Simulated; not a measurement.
# InBiTe3 (model structure) sheet: optical absorption

A sheet has no bulk dielectric constant, so the results for InBiTe3 (model structure) are given per area. The cell was made here by substitution or stacking, whether or not such a phase is known.

Calculated with an electronic-structure code; DFT, PBE, plane-wave PAW, default files, scalar-relativistic, independent-particle optical response without local fields.

## Step 1: The structure

The cell holds 5 atoms: 1 Bi, 3 Te and 1 In. Cell: a = 4.429 Å, b = 4.429 Å, c = 38.215 Å, α = 90.0°, β = 90.0°, γ = 60.0°. All Se replaced by Te in a single layer of InBiSe3. Vacuum lies along c. The height across the vacuum is the one that the program set for its solve, not the one typed.

## Step 2: Relaxation

Spectra hang on bond lengths, so the cell is first brought to its minimum.

This step: DFT, PBE, plane-wave PAW, default files, scalar-relativistic, relaxation.

Contents of input.yaml:

```yaml
crystal:
  lattice:
    - [4.42866597, 0.0, 0.0]
    - [2.21433299, 3.83533724, 0.0]
    - [0.0, 0.0, 22.70622217]
  atoms:
    - { symbol: Bi, position: [0.33333333, 0.33333333, 0.41654054] }
    - { symbol: Te, position: [0.0, 0.0, 0.51099628] }
    - { symbol: Te, position: [0.66666667, 0.66666667, 0.34128488] }
    - { symbol: Te, position: [0.33333333, 0.33333333, 0.65871512] }
    - { symbol: In, position: [0.66666667, 0.66666667, 0.59700665] }
  periodic: [true, true, false]
kpoints:
  mp_grid: { grid: [7, 7, 1] }
scf:
  occupations: { method: fermi_dirac, width: 0.05 }
hamiltonian:
  xc: pbe
  pseudopotentials: { kind: paw }
output:
  forces: true
  stress: true
relax:
  f_tol: 0.02
  max_steps: 50
  cell: {}
```

The run is started by

```sh
$ dft run input.yaml --threads 4 --pin off --max-ram 8192MiB --backend cpu --events-out ev --progress --plain --runs-dir out
```

Numbers of over 12 decimals in the logs are rounded to 6 here.

The log of the run:

```text
Warning: crystal.periodic: the lattice vector that does not repeat stood 0.000° off the slab's normal, 22.706 Å along it as the deck builds it. The run solves the slab on a vector along the normal, 38.215 Å long, with every atom where it was (on the deck's vector they left 15.50 Å outside them, and the widest stretch free of ions among them is 2.14 Å). A fractional position that the run reports is one of the run's ce [...]
crystal.periodic: the lattice vector that does not repeat stood 0.000° off the slab's normal, 22.706 Å along it as the deck builds it. The run solves the slab on a vector along the normal, 38.215 Å long, with every atom where it was (on the deck's vector they left 15.50 Å outside them, and the widest stretch free of ions among them is 2.14 Å). A fractional position that the run reports is one of the run's cell, which [...]
Engine: dft, x86_64-unknown-linux-gnu
Pseudopotentials: kind: paw
Pseudopotential: Bi, paw, valence charge 15, recommended cutoff 420 eV (normal), Bi.paw
Pseudopotential: Te, paw, valence charge 16, recommended cutoff 420 eV (normal), Te.paw
Pseudopotential: In, paw, valence charge 13, recommended cutoff 420 eV (normal), In.paw
Functional definition: PBE
  parameter kappa = 0.804
  parameter beta = 0.066725
  exchange = pbe_x(kappa = kappa, mu = beta*pi^2/3)
  correlation = pbe_c(beta = beta)
Crystal: 5 atoms, lattice volume = 649.103 Å³
Basis set: ecut = 420 eV, 12781 PW (Γ), exchange–correlation on 60×60×512 points (8 copies of the dense FFT grid, shifted against one another)
Bands: 46, of which v1, the nominal top of the filled ones, is band 38 counted from 1 (37 counted from 0)
Symmetry: 6 space group operations
Space group: P3m1 (ITA 156), of the structure as read, at distance tolerance 8.7e-5 Å
k-points: 8 of 49 (time reversal used)
Non-local potential: Bi, projectors of the file, l = 0: 2, l = 1: 2, l = 2: 2, l = 3: 2
Non-local potential: Te, projectors of the file, l = 0: 2, l = 1: 2, l = 2: 2, l = 3: 2
Non-local potential: In, projectors of the file, l = 0: 2, l = 1: 2, l = 2: 2, l = 3: 2
PAW form: soft (Blöchl's): semilocal exchange-correlation on the pseudo side does not see the compensation charge
PAW one-centre angular grid: Bi, 590 points (default); XC on 64 Gauss nodes
PAW one-centre angular grid: Te, 590 points (default); XC on 64 Gauss nodes
PAW one-centre angular grid: In, 590 points (default); XC on 64 Gauss nodes
Initial density: superposition of atomic densities (neutral atoms: chi_scale 0, normalization atom), corrected by the library's trained network
Initial wavefunctions: pseudopotential atomic-orbital guess
Functional: x = pbe(κ = 0.804, μ = 0.219515), c = pbe(β = 0.066725)
SCF iter   1: F=—  HF=-38935.400947 eV  |F-HF|=—  |Δ(HF+E_count)|=         —  Δρ=8.01e-4  dr2=1.37e-2  ethr=1.77e-3  ⟨swp⟩=16.1  Hψ=2268  notcnv=0
preconditioner: auto → Resta (q_TF=auto, 1.908 Å⁻¹)  ε∞=1.6  [insulator: Δε(μ)=0.826 eV  Ē_g=10.866 eV  σ=0.050 eV  W_gap=1.00  n_scr=88 (ndim 8)  ℏωp=8.7 eV  f_vac=0.712  D(μ)=0.00/eV (n_scr^D=0)  ε∞_Penn≈1.6  vacuum switching on, ρ_ref=8.6e-3 e/Å³]
SCF iter   2: F=—  HF=-38935.400521 eV  |F-HF|=—  |Δ(HF+E_count)|=   4.26e-4  Δρ=4.91e-4  dr2=2.12e-2  ethr=1.80e-5  ⟨swp⟩=4.4  Hψ=1074  notcnv=0  defer=18
SCF iter   3: F=—  HF=-38935.402109 eV  |F-HF|=—  |Δ(HF+E_count)|=   1.59e-3  Δρ=4.77e-4  dr2=5.77e-2  ethr=1.80e-5  ⟨swp⟩=2.2  Hψ=448  notcnv=0  defer=18  recentre
SCF iter   4: F=—  HF=-38935.399706 eV  |F-HF|=—  |Δ(HF+E_count)|=   2.40e-3  Δρ=3.38e-4  dr2=7.23e-3  ethr=1.80e-5  ⟨swp⟩=2.5  Hψ=473  notcnv=0  defer=18
SCF iter   5: F=—  HF=-38935.399595 eV  |F-HF|=—  |Δ(HF+E_count)|=   1.11e-4  Δρ=1.34e-4  dr2=4.33e-4  ethr=9.51e-6  ⟨swp⟩=1.5  Hψ=432  notcnv=0  defer=18
SCF iter   6: F=—  HF=-38935.399733 eV  |F-HF|=—  |Δ(HF+E_count)|=   1.37e-4  Δρ=3.91e-5  dr2=1.19e-5  ethr=5.70e-7  ⟨swp⟩=3.4  Hψ=671  notcnv=0  defer=18
SCF iter   7: F=—  HF=-38935.399923 eV  |F-HF|=—  |Δ(HF+E_count)|=   1.90e-4  Δρ=1.55e-5  dr2=1.64e-6  ethr=1.57e-8  ⟨swp⟩=3.5  Hψ=806  notcnv=0  defer=18
SCF iter   8: F=—  HF=-38935.399924 eV  |F-HF|=—  |Δ(HF+E_count)|=   1.54e-6  Δρ=3.73e-6  dr2=1.19e-7  ethr=2.16e-9  ⟨swp⟩=3.0  Hψ=503  notcnv=0  defer=18
SCF iter   9: F=-38935.399924 eV  HF=-38935.399924 eV  |F-HF|=2.30e-8  |Δ(HF+E_count)|=   2.12e-7  Δρ=9.78e-7  dr2=5.17e-9  ethr=1.32e-10  ⟨swp⟩=6.1  Hψ=1438  notcnv=0
SCF 1 converged in 9 iterations: F = -38935.399924 eV  dr2 = 5.17e-9
  greatest PAW one-centre occupation: 0.998 electrons in one spin orbital (limit 2), on the Te atom at site 3 (counted from 0), in its partial waves of l = 2
relax step   1: F+E_penalty+E_count = -38935.39992436 eV  Δ(F+E_penalty+E_count) = +0.000e0 eV  max|allowed force component| = 2.216e-1 eV/Å  Δτ_max = 0.0000 Å  P = -0.979 N/m  Ω = 649.103 Å³  fix = [c, alpha, beta]  reactions: c +0.000 N/m  (9 SCF iters, dr2 threshold 1.00e-7 eV, accepted)
Crystal: 5 atoms, lattice volume = 635.336 Å³
Basis set: ecut = 420 eV, 12577 PW (Γ), exchange–correlation on 60×60×512 points (8 copies of the dense FFT grid, shifted against one another)
Initial density: handed on by an earlier stage of this run
Initial wavefunctions: those handed on with the density
iter 1 solved again at ethr=5.56e-5 eV; its pass at ethr=3.10e-3 eV (dr2=4.22e-2 eV) is discarded
SCF iter   1: F=—  HF=-38935.422368 eV  |F-HF|=—  |Δ(HF+E_count)|=         —  Δρ=1.18e-3  dr2=4.16e-2  ethr=5.56e-5  ⟨swp⟩=3.2  Hψ=2170  notcnv=0
preconditioner: auto → Resta (q_TF=auto, 1.915 Å⁻¹)  ε∞=1.7  [insulator: Δε(μ)=0.716 eV  Ē_g=10.908 eV  σ=0.050 eV  W_gap=1.00  n_scr=88 (ndim 8)  ℏωp=8.8 eV  f_vac=0.711  D(μ)=0.01/eV (n_scr^D=0)  ε∞_Penn≈1.7  vacuum switching on, ρ_ref=8.6e-3 e/Å³]
SCF iter   2: F=—  HF=-38935.432181 eV  |F-HF|=—  |Δ(HF+E_count)|=   9.81e-3  Δρ=1.43e-3  dr2=2.49e-1  ethr=5.48e-5  ⟨swp⟩=4.6  Hψ=732  notcnv=0  recentre
SCF iter   3: F=—  HF=-38935.419018 eV  |F-HF|=—  |Δ(HF+E_count)|=   1.32e-2  Δρ=8.70e-4  dr2=4.51e-2  ethr=5.48e-5  ⟨swp⟩=4.0  Hψ=603  notcnv=0  defer=3
SCF iter   4: F=—  HF=-38935.415900 eV  |F-HF|=—  |Δ(HF+E_count)|=   3.12e-3  Δρ=4.84e-4  dr2=2.79e-3  ethr=5.48e-5  ⟨swp⟩=1.6  Hψ=464  notcnv=0  defer=4
SCF iter   5: F=—  HF=-38935.415456 eV  |F-HF|=—  |Δ(HF+E_count)|=   4.44e-4  Δρ=1.81e-4  dr2=1.80e-4  ethr=3.68e-6  ⟨swp⟩=2.4  Hψ=533  notcnv=0  defer=4
SCF iter   6: F=—  HF=-38935.415663 eV  |F-HF|=—  |Δ(HF+E_count)|=   2.07e-4  Δρ=6.90e-5  dr2=2.36e-5  ethr=2.36e-7  ⟨swp⟩=3.0  Hψ=607  notcnv=0  defer=4
[...]
Crystal: 5 atoms, lattice volume = 635.092 Å³
Basis set: ecut = 420 eV, 12529 PW (Γ), exchange–correlation on 60×60×512 points (8 copies of the dense FFT grid, shifted against one another)
iter 1 solved again at ethr=7.77e-6 eV; its pass at ethr=3.10e-3 eV (dr2=5.90e-3 eV) is discarded
SCF iter   1: F=—  HF=-38935.426771 eV  |F-HF|=—  |Δ(HF+E_count)|=         —  Δρ=5.75e-4  dr2=5.98e-3  ethr=7.77e-6  ⟨swp⟩=3.1  Hψ=1900  notcnv=0
preconditioner: auto → Resta (q_TF=auto, 1.915 Å⁻¹)  ε∞=1.7  [insulator: Δε(μ)=0.752 eV  Ē_g=10.909 eV  σ=0.050 eV  W_gap=1.00  n_scr=88 (ndim 8)  ℏωp=8.8 eV  f_vac=0.711  D(μ)=0.01/eV (n_scr^D=0)  ε∞_Penn≈1.7  vacuum switching on, ρ_ref=8.6e-3 e/Å³]
SCF iter   2: F=—  HF=-38935.427407 eV  |F-HF|=—  |Δ(HF+E_count)|=   6.36e-4  Δρ=5.25e-4  dr2=2.39e-2  ethr=7.77e-6  ⟨swp⟩=2.9  Hψ=526  notcnv=0  recentre
SCF iter   3: F=—  HF=-38935.426306 eV  |F-HF|=—  |Δ(HF+E_count)|=   1.10e-3  Δρ=4.13e-4  dr2=8.69e-3  ethr=7.77e-6  ⟨swp⟩=3.2  Hψ=590  notcnv=0
SCF iter   4: F=—  HF=-38935.425747 eV  |F-HF|=—  |Δ(HF+E_count)|=   5.59e-4  Δρ=2.22e-4  dr2=8.93e-4  ethr=7.77e-6  ⟨swp⟩=2.1  Hψ=448  notcnv=0
SCF iter   5: F=—  HF=-38935.425661 eV  |F-HF|=—  |Δ(HF+E_count)|=   8.61e-5  Δρ=9.00e-5  dr2=3.77e-5  ethr=1.18e-6  ⟨swp⟩=2.1  Hψ=521  notcnv=0
SCF iter   6: F=—  HF=-38935.425868 eV  |F-HF|=—  |Δ(HF+E_count)|=   2.07e-4  Δρ=2.58e-5  dr2=3.88e-6  ethr=4.96e-8  ⟨swp⟩=2.8  Hψ=602  notcnv=0
SCF iter   7: F=-38935.425870 eV  HF=-38935.425870 eV  |F-HF|=4.25e-9  |Δ(HF+E_count)|=   1.29e-6  Δρ=8.98e-6  dr2=4.29e-7  ethr=6.58e-10  ⟨swp⟩=5.2  Hψ=1884  notcnv=0
SCF 3 converged in 7 iterations: F = -38935.425870 eV  dr2 = 4.29e-7
relax step   3: F+E_penalty+E_count = -38935.42586973 eV  Δ(F+E_penalty+E_count) = -1.020e-2 eV  max|allowed force component| = 3.485e-2 eV/Å  Δτ_max = 0.0318 Å  P = -0.273 N/m  Ω = 635.092 Å³  energy of the carried Pulay correction = +6.737e-4 eV  fix = [c, alpha, beta]  reactions: c -0.000 N/m  (7 SCF iters, dr2 threshold 5.00e-7 eV, accepted)
[...]
relax step   4: F+E_penalty+E_count = -38935.42673727 eV  Δ(F+E_penalty+E_count) = -8.675e-4 eV  max|allowed force component| = 6.173e-3 eV/Å  Δτ_max = 0.0036 Å  P = -0.082 N/m  Ω = 632.580 Å³  energy of the carried Pulay correction = +7.964e-4 eV  fix = [c, alpha, beta]  reactions: c -0.000 N/m  (7 SCF iters, dr2 threshold 7.59e-8 eV, accepted)
[...]
relax step   5: F+E_penalty+E_count = -38935.42689004 eV  Δ(F+E_penalty+E_count) = -1.528e-4 eV  max|allowed force component| = 2.890e-3 eV/Å  Δτ_max = 0.0035 Å  P = -0.001 N/m  Ω = 631.193 Å³  energy of the carried Pulay correction = +8.644e-4 eV  fix = [c, alpha, beta]  reactions: c -0.000 N/m  (7 SCF iters, dr2 threshold 5.66e-9 eV, accepted)
Initial wavefunctions: pseudopotential atomic-orbital guess (no wavefunctions were taken with the density)
iter 1 solved again at ethr=2.59e-6 eV; its pass at ethr=3.10e-3 eV (dr2=1.97e-3 eV) is discarded
SCF iter   1: F=—  HF=-38935.425785 eV  |F-HF|=—  |Δ(HF+E_count)|=         —  Δρ=1.91e-5  dr2=4.47e-7  ethr=2.59e-6  ⟨swp⟩=4.4  Hψ=3350  notcnv=0
eigensolver tolerance schedule: the retry pair's looser diagonalisation over-reported the residual by 4407.48 of it (diagonalisation noise at an unbounded share of the residual, at the tolerance the schedule requests for it); recorded, not acted on — ethr = c·dr2/N_el stays at c = 1.0e-1
preconditioner: auto → Resta (q_TF=auto, 1.917 Å⁻¹)  ε∞=1.7  [insulator: Δε(μ)=0.746 eV  Ē_g=10.927 eV  σ=0.050 eV  W_gap=1.00  n_scr=88 (ndim 8)  ℏωp=8.9 eV  f_vac=0.711  D(μ)=0.01/eV (n_scr^D=0)  ε∞_Penn≈1.7  vacuum switching on, ρ_ref=8.7e-3 e/Å³]
SCF iter   2: F=—  HF=-38935.426012 eV  |F-HF|=—  |Δ(HF+E_count)|=   2.27e-4  Δρ=8.65e-6  dr2=1.40e-7  ethr=5.88e-10  ⟨swp⟩=6.0  Hψ=1342  notcnv=0
SCF iter   3: F=—  HF=-38935.426013 eV  |F-HF|=—  |Δ(HF+E_count)|=   2.30e-7  Δρ=3.91e-6  dr2=2.00e-6  ethr=1.84e-10  ⟨swp⟩=3.5  Hψ=751  notcnv=0  recentre
SCF iter   4: F=—  HF=-38935.426013 eV  |F-HF|=—  |Δ(HF+E_count)|=   7.10e-8  Δρ=3.10e-6  dr2=6.09e-7  ethr=1.84e-10  ⟨swp⟩=3.2  Hψ=677  notcnv=0
SCF iter   5: F=—  HF=-38935.426013 eV  |F-HF|=—  |Δ(HF+E_count)|=   1.62e-8  Δρ=8.74e-7  dr2=4.35e-9  ethr=1.84e-10  ⟨swp⟩=2.0  Hψ=429  notcnv=0
SCF iter   6: F=—  HF=-38935.426013 eV  |F-HF|=—  |Δ(HF+E_count)|=   1.40e-9  Δρ=3.77e-7  dr2=1.42e-9  ethr=5.72e-12  ⟨swp⟩=3.0  Hψ=566  notcnv=0
SCF iter   7: F=—  HF=-38935.426013 eV  |F-HF|=—  |Δ(HF+E_count)|=  2.18e-10  Δρ=1.69e-7  dr2=1.18e-10  ethr=1.87e-12  ⟨swp⟩=2.8  Hψ=654  notcnv=0
SCF iter   8: F=—  HF=-38935.426013 eV  |F-HF|=—  |Δ(HF+E_count)|=  8.00e-11  Δρ=6.81e-8  dr2=2.14e-11  ethr=1.00e-12  ⟨swp⟩=1.2  Hψ=373  notcnv=0
SCF iter   9: F=-38935.426013 eV  HF=-38935.426013 eV  |F-HF|=3.64e-10  |Δ(HF+E_count)|=  5.82e-11  Δρ=8.27e-9  dr2=4.37e-13  ethr=1.00e-12  ⟨swp⟩=9.0  Hψ=2142  notcnv=0
SCF 6 converged in 9 iterations: F = -38935.426013 eV  dr2 = 4.37e-13
relax step   6: F+E_penalty+E_count = -38935.42601251 eV  Δ(F+E_penalty+E_count) = +8.775e-4 eV  max|allowed force component| = 2.884e-3 eV/Å  Δτ_max = 0.0000 Å  P = -0.001 N/m  Ω = 631.193 Å³  fix = [c, alpha, beta]  reactions: c -0.000 N/m  stress off target by 1.23e-3 N/m on what of the cell is left free  SCF on the basis re-selected at this cell (its energy is not comparable with the rows above)  (9 SCF iters)
basis re-selected at this cell: Δ(F+E_penalty+E_count) = +8.775e-4 eV, ΔP = -0.000 N/m vs the last step (what re-selecting the basis moved, of the pressure what is left beyond the Pulay correction that the steps carried, after the strain that the cell walked since its last selection, with what the two solves' SCF thresholds leave and, on support functions, any second-order correction that the steps lacked; it is no m [...]
SCF converged after 9 iterations
Free energy (F): -38935.426013 eV
Harris-Foulkes:  -38935.426013 eV  (|F-HF|=3.64e-10)
Internal energy: -38935.425817 eV  (E = F + TS)
E sigma→0 (E₀):  -38935.425915 eV
Entropy (-TS):   -0.000196 eV (-0.039 meV/atom)
Fermi energy:    -5.073499 eV
--- Per-component energies (eV) ---
  E_band       = -1975.936648
  E_kinetic    = 1083.262271
  E_local      = -210362.731968  (includes V_loc(G=0)·N_el)
  E_nonlocal   = -1.543442
  E_hartree    = 104795.005190
  E_xc         = -737.823658
  E_vxc        = -553.563161  (∫ρ·V_xc dr)
  E_paw        = -28806.108816  (= ΣΔE_a)
  E_vpaw       = -1731.369742  (= ΣTr[D̂ρ^β])
  E_aug_tail   = -0.000959  (compensation charges beyond the density's cutoff)
  E_ewald      = 95094.515565
  E_smearing   = -0.000196  (= −TS)
  E_closure    = -0.000000  (closes the sum)
  Σ components = -38935.426013   (vs F -38935.426013, Δ=0.00e0)
--- Forces (eV/Å), atoms counted from 1 ---
  atom   1  Bi     0.00000000     0.00000000    -0.00018250
  atom   2  Te    -0.00000000    -0.00000000     0.00146313
  atom   3  Te    -0.00000000    -0.00000000     0.00143014
  atom   4  Te    -0.00000000     0.00000000     0.00017328
  atom   5  In    -0.00000000     0.00000000    -0.00288412
  max |Σ_I F_I| component: 7.96e-8 eV/Å
--- 2D stress c σ (N/m, compression-positive) ---
       -0.001227      -0.000000       0.000000
       -0.000000      -0.001227      -0.000000
        0.000000      -0.000000      -0.000000
  P = ½ c Tr σ = -0.0012 N/m
--- Relaxed structure (5 steps of the walk, 5 accepted, 1 SCFs on fresh bases) ---
  F+E_penalty+E_count = -38935.42601251 eV   max|allowed force component| = 2.884e-3 eV/Å   (the final SCF, on the basis selected at the relaxed cell)
  cell:  # Å, volume = 631.1928 Å³
    - [4.367140, -2.8466468195456154e-9, 0]
    - [2.183570, 3.782055, 0]
    - [0, 0, 38.215283]
  atoms:
    - { symbol: Bi, position: [0.333333, 0.333333, 0.248073] }
    - { symbol: Te, position: [0, 0, 0.302798] }
    - { symbol: Te, position: [0.666667, 0.666667, 0.202336] }
    - { symbol: Te, position: [0.333333, 0.333333, 0.392548] }
    - { symbol: In, position: [0.666667, 0.666667, 0.354243] }
```

Elapsed: 27 s, on 4 threads of AMD EPYC 7R43, shared host; peak memory 1.1 GiB; 1.7 min of CPU time.

With the open boundary the program solves in a cell lengthened to 38.2 Å along the normal; volumes below are of that cell.

Relaxation path:

```csv
step,energy less that of the first step (eV),largest force component (eV/Å),volume (Å³)
1,0.0000,0.2216,649.10
2,-0.0157,0.2518,635.34
3,-0.0259,0.0348,635.09
4,-0.0268,0.0062,632.58
5,-0.0270,0.0029,631.19
6*,-0.0261,0.0029,631.19
```

Relaxation steps marked * repeat the geometry before them on a plane-wave basis chosen anew for their cell, so energy and pressure can jump there.

Forces are held to the 6 operations that the run works with; a distortion that breaks them can't arise in this run.

```
cell as run  before  after  change
      a (Å)   4.429  4.367  -1.4 %
      b (Å)   4.429  4.367  -1.4 %
```

The atoms that moved most (Å, along periodic axes as changes of fractional coordinates times the final cell, across vacuum about the mean position):

```
atom     dx     dy      dz  length
 Te4  0.000  0.000   0.044   0.044
 Te2  0.000  0.000  -0.031   0.031
 Bi1  0.000  0.000   0.022   0.022
 In5  0.000  0.000  -0.018   0.018
 Te3  0.000  0.000  -0.017   0.017
```

Final coordinates:

```xyz
5
Lattice="4.3671 0.0000 0.0000 2.1836 3.7821 0.0000 0.0000 0.0000 38.2153" Properties=species:S:1:pos:R:3
Bi    2.1836    1.2607    9.4802
Te    0.0000    0.0000   11.5715
Te    4.3671    2.5214    7.7323
Te    2.1836    1.2607   15.0013
In    4.3671    2.5214   13.5375
```

The relaxation ends with a largest force component of 0.0029 eV/Å.

[end of part 1 of 2]

[Logs are printed without paths, hosts, clocks, repeated set-up lines and the standing remarks that a program may print on its own settings, such as how far it seeks lower states.]

[Hosts, paths, dates, database ids (printed as entryN), source tags and the programs' standing remarks are cut or masked in the printed files.]
